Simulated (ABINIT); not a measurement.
# BiTeI (P3m1): a self-consistent loop beyond G0W0, cycle by cycle

Wanted: G0W0 and self-consistent gaps of BiTeI (P3m1), with the cost of the cycles.

Calculated with ABINIT 10.8.3; LDA and many-body steps on it, plane waves.

**What was measured.**

- Gap 0.38 eV: onset of interband transitions in optical conductivity (n-type crystal, Fermi level in conduction band); infrared reflectance, Kramers-Kronig; bulk crystal (single crystal, n-type about 5e19 cm-3) (“Temperature dependent infrared spectroscopy of the Rashba spin-splitting semiconductor BiTeI”, 2012, arxiv:1209.1656).

## (1) The structure

It takes space group P3m1 (No. 156, trigonal). The conventional cell has a = 4.339 Å, b = 4.339 Å, c = 6.854 Å, α = 90.00°, β = 90.00°, γ = 120.00°. Nearest to Bi lie 3 Te at 3.02 Å and 3 I at 3.25 Å. Nearest to Te lie 3 Bi at 3.02 Å. Nearest to I lie 3 Bi at 3.25 Å. Farther neighbours and most contacts between anions are not listed.

Coordinates:

```cif
data_structure
_symmetry_space_group_name_H-M 'P 1'
_symmetry_Int_Tables_number 1
_cell_length_a 4.3390
_cell_length_b 4.3390
_cell_length_c 6.8540
_cell_angle_alpha 90.000
_cell_angle_beta 90.000
_cell_angle_gamma 120.000
_cell_volume 111.75
loop_
_atom_site_label
_atom_site_type_symbol
_atom_site_fract_x
_atom_site_fract_y
_atom_site_fract_z
_atom_site_occupancy
Bi1 Bi 0.00000 0.00000 0.92105 1
Te2 Te 0.66667 0.33333 0.67495 1
I3 I 0.33333 0.66667 0.22330 1
```

 The runs that relaxed it are not among those shown. Spin-orbit coupling is left out unless a step names it.

## (2) Empty states on the mesh, 3×3×2 mesh, 250 bands

This step: ABINIT 10.8.3; DFT, LDA, plane waves, norm-conserving pseudopotentials.

The sums over transitions need many empty states on a uniform mesh; this step solves for them.

run.abi

```
acell 3*1.0 Angstrom
rprim 
  4.339000001720 -0.000000000399 0.000000000000
  -2.169500000514 3.757684228710 0.000000000000
  0.000000000000 0.000000000000 6.854000000000
ntypat 3
znucl 83 52 53
natom 3
typat 1 2 3
xred 
  -0.000000000000 -0.000000000000 0.921045105949
  0.666666666667 0.333333333333 0.674954292903
  0.333333333333 0.666666666667 0.223300591148
pp_dirpath "pseudos"
pseudos "Bi.upf, Te.upf, I.upf"
ecut 34
ngkpt 3 3 2
nshiftk 1
shiftk 0 0 0
kptopt 1
chksymbreak 0
iscf -2
irdden 1
istwfk *1
nband 250
nbdbuf 22
tolwfr 1e-09
nstep 60
prtvol 0
indata_prefix "in"
outdata_prefix "out"
tmpdata_prefix "tmp"
```

Launch:

```sh
OMP_NUM_THREADS=1 mpirun -n 8 abinit run.abi > log
```

Numbers of over 12 decimals in the logs are rounded to 6 here.

The program printed:

```text
.Version 10.8.3 of ABINIT. v10.8.2 released Aug 2026.

 Symmetries : space group P3 m 1 (#156); Bravais hP (primitive hexag.)
[... echo of the input left out ...]
== DATASET  1 ==================================================================
-   mpi_nproc: 8, omp_nthreads: 1 (-1 if OMP is not activated)
-    --> not optimal distribution: autoparal keyword recommended in input file <--

--- !DatasetInfo
iteration_state: {dtset: 1, }
dimensions: {natom: 3, nkpt: 6, mband: 250, nsppol: 1, nspinor: 1, nspden: 1, mpw: 7173, }
cutoff_energies: {ecut:  34.0, pawecutdg:  -1.0, }
[...]
3.08520    3.10751    3.10751    3.11022    3.14785    3.15174    3.15174    3.17171
   3.17171    3.18245    3.18245    3.20000    3.20001    3.21761    3.23399    3.23422
   3.23561    3.25593
 prteigrs : prtvol=0 or 1, do not print more k-points.

== END DATASET(S) ==============================================================
================================================================================

 -outvars: echo values of variables after computation  --------
            nband         250
             nkpt           6
          spgroup         156
 [... the other variables as echoed above ...]

 Calculation completed.
```

Run time: 92 s. Hardware: 8 MPI ranks of Arm Neoverse V1, shared host; peak memory 0.86 GiB.

This step gave:

```
gap                                                           : 1.118 eV
k of the valence top                                          : 0, 0, 0.5
k of the conduction bottom                                    : 0, 0, 0.5
least direct gap                                              : 1.118 eV
k points computed                                             : 6
lowest point of the top converged band, above the valence top : 80.3049 eV
```

On this mesh the gap is 1.118 eV.

The density comes from a self-consistent run that is not shown.

## (3) Screening, 3×3×2 mesh, 228 bands, screening to 130.6 eV

The RPA dielectric matrix is built and inverted for each q.

This step: RPA screening on LDA, plane waves, norm-conserving pseudopotentials.

Edit run.abi of step 2 so:

```diff
@@ -21,10 +21,11 @@
 chksymbreak 0
-iscf -2
-irdden 1
 istwfk *1
-nband 250
-nbdbuf 22
-tolwfr 1e-09
-nstep 60
-prtvol 0
+occopt 1
+irdwfk 1
+optdriver 3
+nband 228
+ecuteps 4.8
+inclvkb 2
+awtr 1
+symchi 1
 indata_prefix "in"
```

The program printed:

```text
.Version 10.8.3 of ABINIT. v10.8.2 released Aug 2026.

 Symmetries : space group P3 m 1 (#156); Bravais hP (primitive hexag.)
[... echo of the input left out ...]
== DATASET  1 ==================================================================
-   mpi_nproc: 8, omp_nthreads: 1 (-1 if OMP is not activated)

--- !DatasetInfo
iteration_state: {dtset: 1, }
dimensions: {natom: 3, nkpt: 6, mband: 228, nsppol: 1, nspinor: 1, nspden: 1, mpw: 7173, }
cutoff_energies: {ecut:  34.0, pawecutdg:  -1.0, }
electrons: {nelect:   3.80000000E+01, charge:   0.00000000E+00, occopt:   1.00000000E+00, tsmear:   1.00000000E-02, }

 SCREENING: Calculation of the susceptibility and dielectric matrices

 Based on a program developped by R.W. Godby, V. Olevano, G. Onida, and L. Reining.
 Incorporated in ABINIT by V. Olevano, G.-M. Rignanese, and M. Torrent.
.Using double precision arithmetic ; gwpc =  8

[... cell and pseudopotentials left out ...]
--------------------------------------------------------------------------------

 ==== K-mesh for the wavefunctions ====
 Number of points in the irreducible wedge :     6
[... list of points left out ...]
 Together with  6 symmetry operations and time-reversal symmetry
 yields    18 points in the full Brillouin Zone.

 ==== Q-mesh for the screening function ====
 Number of points in the irreducible wedge :     6
[... list of points left out ...]
 Together with  6 symmetry operations and time-reversal symmetry
 yields    18 points in the full Brillouin Zone.

 setmesh: FFT mesh size selected  =    25x   25x   48
          total number of points  =        30000

 vcoul_init : cutoff-mode = AUXILIARY_FUNCTION
 q-points for optical limit:   1
     1)      0.000010    0.000020    0.000030

- screening: taking advantage of time-reversal symmetry
- Maximum band index for partially occupied states nbvw = 19
- Remaining bands to be divided among processors   nbcw = 209
- Number of bands treated by each node ~26

 Number of electrons calculated from density =   38.0000; Expected =   38.0000
 average of density, n =  0.050389
 r_s =    1.6795
 omega_plasma =   21.6532 [eV]

 calculating chi0 at frequencies [eV] :
  1    0.000000E+00    0.000000E+00
  2    0.000000E+00    2.165320E+01

--------------------------------------------------------------------------------
  q-point number  1        q = ( 0.000000, 0.000000, 0.000000) [r.l.u.]
--------------------------------------------------------------------------------
[... chi0 elements left out ...]
 For q-point:  0.000010 0.000020 0.000030
  dielectric constant =  15.6280
  dielectric constant without local fields =  18.9561

  Average fulfillment of the sum rule on Im[epsilon] for q-point    1 :    102.74  [%]
[... wings left out ...]
  q-point number  2        q = ( 0.333333, 0.000000, 0.000000) [r.l.u.]
--------------------------------------------------------------------------------
[... chi0 elements left out ...]
  Average fulfillment of the sum rule on Im[epsilon] for q-point    2 :    111.21  [%]

 [... 4 further q-points ...]
```

The job ended after 37 s (8 MPI ranks; peak memory 2 GiB).

Numbers from this step:

```
ε∞ with local fields, on this mesh, along the program's q direction : 15.63
the same without local fields                                       : 18.96
plasma frequency                                                    : 21.65 eV
plane waves in the screening matrix                                 : 379
```

Local fields lower ε∞ by 18 %. On a Γ-centred mesh this coarse the value itself is usually too large, while a short band sum pulls it down.

## (4) G0W0

The self-energy is evaluated for the states that the input lists, and the levels follow from it, in one-shot runs by the linearised quasiparticle equation.

This step: G0W0 on LDA, plane waves, norm-conserving pseudopotentials.

Edit run.abi of step 3 so:

```diff
@@ -24,8 +24,17 @@
 irdwfk 1
-optdriver 3
+optdriver 4
 nband 228
+gwcalctyp 0
+ecutsigx 34
+symsigma 1
+nkptgw 2
+kptgw 
+  0.0000000000 0.0000000000 0.5000000000
+  0.0000000000 0.0000000000 0.0000000000
+bdgw 
+  17 22
+  17 22
 ecuteps 4.8
-inclvkb 2
-awtr 1
-symchi 1
+irdscr 1
+ppmodel 1
 indata_prefix "in"
```

The program printed:

```text
.Version 10.8.3 of ABINIT. v10.8.2 released Aug 2026.

 Symmetries : space group P3 m 1 (#156); Bravais hP (primitive hexag.)
[... echo of the input left out ...]
== DATASET  1 ==================================================================
-   mpi_nproc: 8, omp_nthreads: 1 (-1 if OMP is not activated)

--- !DatasetInfo
iteration_state: {dtset: 1, }
dimensions: {natom: 3, nkpt: 6, mband: 228, nsppol: 1, nspinor: 1, nspden: 1, mpw: 7173, }
cutoff_energies: {ecut:  34.0, pawecutdg:  -1.0, }
electrons: {nelect:   3.80000000E+01, charge:   0.00000000E+00, occopt:   1.00000000E+00, tsmear:   1.00000000E-02, }

 SIGMA: Calculation of the GW corrections

 Based on a program developped by R.W. Godby, V. Olevano, G. Onida, and L. Reining.
 Incorporated in ABINIT by V. Olevano, G.-M. Rignanese, and M. Torrent.
.Using double precision arithmetic ; gwpc =  8

[... cell and pseudopotentials left out ...]
--------------------------------------------------------------------------------

 ==== K-mesh for the wavefunctions ====
 Number of points in the irreducible wedge :     6
[... list of points left out ...]
 Together with  6 symmetry operations and time-reversal symmetry
 yields    18 points in the full Brillouin Zone.

 ==== Q-mesh for screening function ====
 Number of points in the irreducible wedge :     6
[... list of points left out ...]
 Together with  6 symmetry operations and time-reversal symmetry
 yields    18 points in the full Brillouin Zone.

 vcoul_init : cutoff-mode = AUXILIARY_FUNCTION
 q-points for optical limit:   1
     1)      0.000010    0.000020    0.000030
 setmesh: FFT mesh size selected  =    40x   40x   72
          total number of points  =       115200

 Number of electrons calculated from density =   38.0000; Expected =   38.0000
 average of density, n =  0.050389
 r_s =    1.6795
 omega_plasma =   21.6532 [eV]

 === KS Band Gaps ===
  >>>> For spin  1
   Minimum direct gap =   1.1181 [eV], located at k-point      :   0.0000  0.0000  0.5000
   Fundamental gap    =   1.1181 [eV], Top of valence bands at :   0.0000  0.0000  0.5000
                                       Bottom of conduction at :   0.0000  0.0000  0.5000
 SIGMA fundamental parameters:
 PLASMON POLE MODEL  1
 number of plane-waves for SigmaX                 7173
 number of plane-waves for SigmaC and W            379
 number of plane-waves for wavefunctions          7173
 number of bands                                   228
 number of independent spin polarizations            1
 number of spinorial components                      1
 number of k-points in IBZ                           6
 number of q-points in IBZ                           6
 number of symmetry operations                       6
 number of k-points in BZ                           18
 number of q-points in BZ                           18
 number of frequencies for dSigma/dE                 9
 frequency step for dSigma/dE [eV]                0.25
 number of omega for Sigma on real axis              0
 max omega for Sigma on real axis  [eV]           0.00
 zcut for avoiding poles [eV]                     0.10

 EPSILON^-1 parameters (SCR file):
 dimension of the eps^-1 matrix on file            379
 dimension of the eps^-1 matrix used               379
 number of plane-waves for wavefunctions          7173
 number of bands                                   228
 number of q-points in IBZ                           6
 number of frequencies                               2
 number of real frequencies                          1
 number of imag frequencies                          1

 matrix elements of self-energy operator (all in [eV])

 Perturbative Calculation

--- !SelfEnergy_ee
iteration_state: {dtset: 1, }
kpoint     : [   0.000,    0.000,    0.500, ]
spin       : 1
KS_gap     :    1.118
QP_gap     :    1.576
Delta_QP_KS:    0.458
data: !SigmaeeData |
     Band     E0 <VxcDFT>   SigX SigC(E0)      Z dSigC/dE  Sig(E)    E-E0       E
       17   2.320 -11.982 -14.297   1.582   0.778  -0.285 -12.553  -0.571   1.749
       18   2.320 -11.982 -14.297   1.582   0.778  -0.285 -12.553  -0.571   1.749
       19   2.933 -12.013 -13.441   0.876   0.784  -0.276 -12.446  -0.433   2.500
       20   4.051 -10.935  -7.905  -2.999   0.794  -0.259 -10.910   0.025   4.076
       21   4.757 -11.357  -8.547  -2.865   0.790  -0.266 -11.401  -0.043   4.713
       22   4.757 -11.357  -8.547  -2.865   0.790  -0.266 -11.401  -0.043   4.713

--- !SelfEnergy_ee
iteration_state: {dtset: 1, }
kpoint     : [   0.000,    0.000,    0.000, ]
spin       : 1
KS_gap     :    2.321
QP_gap     :    2.951
Delta_QP_KS:    0.630
data: !SigmaeeData |
     Band     E0 <VxcDFT>   SigX SigC(E0)      Z dSigC/dE  Sig(E)    E-E0       E
[...]
20   4.503 -10.960  -7.843  -3.042   0.789  -0.267 -10.900   0.060   4.563
       21   5.048 -11.603  -8.733  -2.928   0.787  -0.270 -11.649  -0.046   5.002
       22   5.048 -11.603  -8.733  -2.928   0.787  -0.270 -11.649  -0.046   5.002

== END DATASET(S) ==============================================================
================================================================================

 -outvars: echo values of variables after computation  --------
           etotal      0.0000000000E+00
            nband         228
             nkpt           6
          spgroup         156
 [... the other variables as echoed above ...]

 Calculation completed.
```

Wall time 18 s (8 MPI ranks); peak memory 1.9 GiB.

This step gave:

* G0W0 gap on the points computed: 1.576 eV
* starting gap on the mesh: 1.118 eV
* k of the valence top: 0, 0, 0.5
* k of the conduction bottom: 0, 0, 0.5
* Z at the valence top: 0.784
* Z at the conduction bottom: 0.794
* least direct G0W0 gap on the computed points: 1.576 eV

The gap on the mesh goes from 1.12 eV to 1.58 eV, a correction of +0.46 eV.

## (5) evGW0, cycle 1

This step: evGW0 on LDA, plane waves, norm-conserving pseudopotentials.

Edit run.abi of step 4 so:

```diff
@@ -26,12 +26,20 @@
 nband 228
-gwcalctyp 0
+gwcalctyp 10
 ecutsigx 34
 symsigma 1
-nkptgw 2
+nkptgw 6
 kptgw 
+  0.0000000000 0.0000000000 0.0000000000
+  0.3333333333 0.0000000000 0.0000000000
+  0.3333333333 0.3333333333 0.0000000000
   0.0000000000 0.0000000000 0.5000000000
-  0.0000000000 0.0000000000 0.0000000000
+  0.3333333333 0.0000000000 0.5000000000
+  0.3333333333 0.3333333333 0.5000000000
 bdgw 
-  17 22
-  17 22
+  11 23
+  11 23
+  11 23
+  11 23
+  11 23
+  11 23
 ecuteps 4.8
```

The program printed:

```text
.Version 10.8.3 of ABINIT. v10.8.2 released Aug 2026.

 Symmetries : space group P3 m 1 (#156); Bravais hP (primitive hexag.)
[... echo of the input left out ...]
== DATASET  1 ==================================================================
-   mpi_nproc: 8, omp_nthreads: 1 (-1 if OMP is not activated)

--- !DatasetInfo
iteration_state: {dtset: 1, }
dimensions: {natom: 3, nkpt: 6, mband: 228, nsppol: 1, nspinor: 1, nspden: 1, mpw: 7173, }
cutoff_energies: {ecut:  34.0, pawecutdg:  -1.0, }
electrons: {nelect:   3.80000000E+01, charge:   0.00000000E+00, occopt:   1.00000000E+00, tsmear:   1.00000000E-02, }

 SIGMA: Calculation of the GW corrections

 Based on a program developped by R.W. Godby, V. Olevano, G. Onida, and L. Reining.
 Incorporated in ABINIT by V. Olevano, G.-M. Rignanese, and M. Torrent.
.Using double precision arithmetic ; gwpc =  8

[... cell and pseudopotentials left out ...]
--------------------------------------------------------------------------------

 ==== K-mesh for the wavefunctions ====
 Number of points in the irreducible wedge :     6
[... list of points left out ...]
 Together with  6 symmetry operations and time-reversal symmetry
 yields    18 points in the full Brillouin Zone.

 ==== Q-mesh for screening function ====
 Number of points in the irreducible wedge :     6
[... list of points left out ...]
 Together with  6 symmetry operations and time-reversal symmetry
 yields    18 points in the full Brillouin Zone.

 vcoul_init : cutoff-mode = AUXILIARY_FUNCTION
 q-points for optical limit:   1
     1)      0.000010    0.000020    0.000030
 setmesh: FFT mesh size selected  =    40x   40x   72
          total number of points  =       115200

 Number of electrons calculated from density =   38.0000; Expected =   38.0000
[...]
KS_gap     :    3.569
QP_gap     :    4.159
Delta_QP_KS:    0.591
data: !SigmaeeData |
     Band     E_DFT   <VxcDFT>   E(N-1)  <Hhartree>   SigX  SigC[E(N-1)]    Z     dSigC/dE  Sig[E(N)]  DeltaE  E(N)_pert E(N)_diago
[...]
--- !SelfEnergy_ee
iteration_state: {dtset: 1, }
kpoint     : [   0.333,    0.333,    0.500, ]
spin       : 1
KS_gap     :    2.393
QP_gap     :    2.941
Delta_QP_KS:    0.548
data: !SigmaeeData |
     Band     E_DFT   <VxcDFT>   E(N-1)  <Hhartree>   SigX  SigC[E(N-1)]    Z     dSigC/dE  Sig[E(N)]  DeltaE  E(N)_pert E(N)_diago
[...]
22     5.854   -11.122     5.854    16.977    -7.908    -3.228     0.790    -0.266   -11.133    -0.011     5.843     5.840
       23     9.574    -8.535     9.574    18.109    -3.991    -4.274     0.790    -0.266    -8.321     0.213     9.787     9.844

 New Fermi energy :        1.187525E-01 Ha ,    3.231421E+00 eV

 === QP Band Gaps ===
  >>>> For spin  1
   Minimum direct gap =   1.7022 [eV], located at k-point      :   0.0000  0.0000  0.5000
   Fundamental gap    =   1.7022 [eV], Top of valence bands at :   0.0000  0.0000  0.5000
                                       Bottom of conduction at :   0.0000  0.0000  0.5000

 writing QP data on file : out_QPS

 Convergence of QP corrections
 >>>>> For spin  1 <<<<<
.  kptgw no:  1; Maximum DeltaE = (     NaN     NaN) for band index:  7
.  kptgw no:  2; Maximum DeltaE = (  -0.570   0.000) for band index:  6
.  kptgw no:  3; Maximum DeltaE = (  -0.547   0.000) for band index:  5
.  kptgw no:  4; Maximum DeltaE = (  -0.617   0.000) for band index:  5
.  kptgw no:  5; Maximum DeltaE = (  -0.433   0.000) for band index:  6
.  kptgw no:  6; Maximum DeltaE = (  -0.537   0.000) for band index:  6

== END DATASET(S) ==============================================================
================================================================================

 -outvars: echo values of variables after computation  --------
           etotal      0.0000000000E+00
            nband         228
             nkpt           6
          spgroup         156
 [... the other variables as echoed above ...]

 Calculation completed.
```

It took 2.4 min on 8 MPI ranks; peak memory 2.8 GiB.

This step gave:

```
quasiparticle gap on the mesh                         : 1.703 eV
gap of the density functional on the mesh             : 1.118 eV
k of the valence top                                  : 0, 0, 0.5
k of the conduction bottom                            : 0, 0, 0.5
Z at the valence top                                  : 0.784
Z at the conduction bottom                            : 0.794
least direct quasiparticle gap on the computed points : 1.703 eV
```

Against G0W0 in ABINIT (3×3×2 mesh, 228 bands, screening to 130.6 eV, Godby-Needs plasmon pole), the gap moves by +0.127 eV. This first cycle still uses the starting levels; it takes the full correction, at all points of the mesh, and its linearised value is 1.576 eV.

(Part 1 of 3 ends here.)

[Paths, hosts, dates, memory and timing lines, banners, echoed tables and standing remarks are left out of the program output.]

[Logs are printed without paths, hosts, clocks, repeated set-up lines and the standing remarks that a program may print on its own settings, such as how far it seeks lower states.]

[Runs of the session that timed out or met a known fault of the program may be left out.]

[Hosts, paths, dates, database ids (printed as entryN), source tags and the programs' standing remarks are cut or masked in the printed files.]

[G0W0 gaps are taken among the corrected bands and points alone; a level outside them can change the order at an edge.]

[Where the unnamed code stands beside ABINIT at settings called matched, ABINIT's density can come from a denser mesh and the files from another edition; pairs whose starting gaps differed by over 0.03 eV were left out, so agreement reads better than it is.]
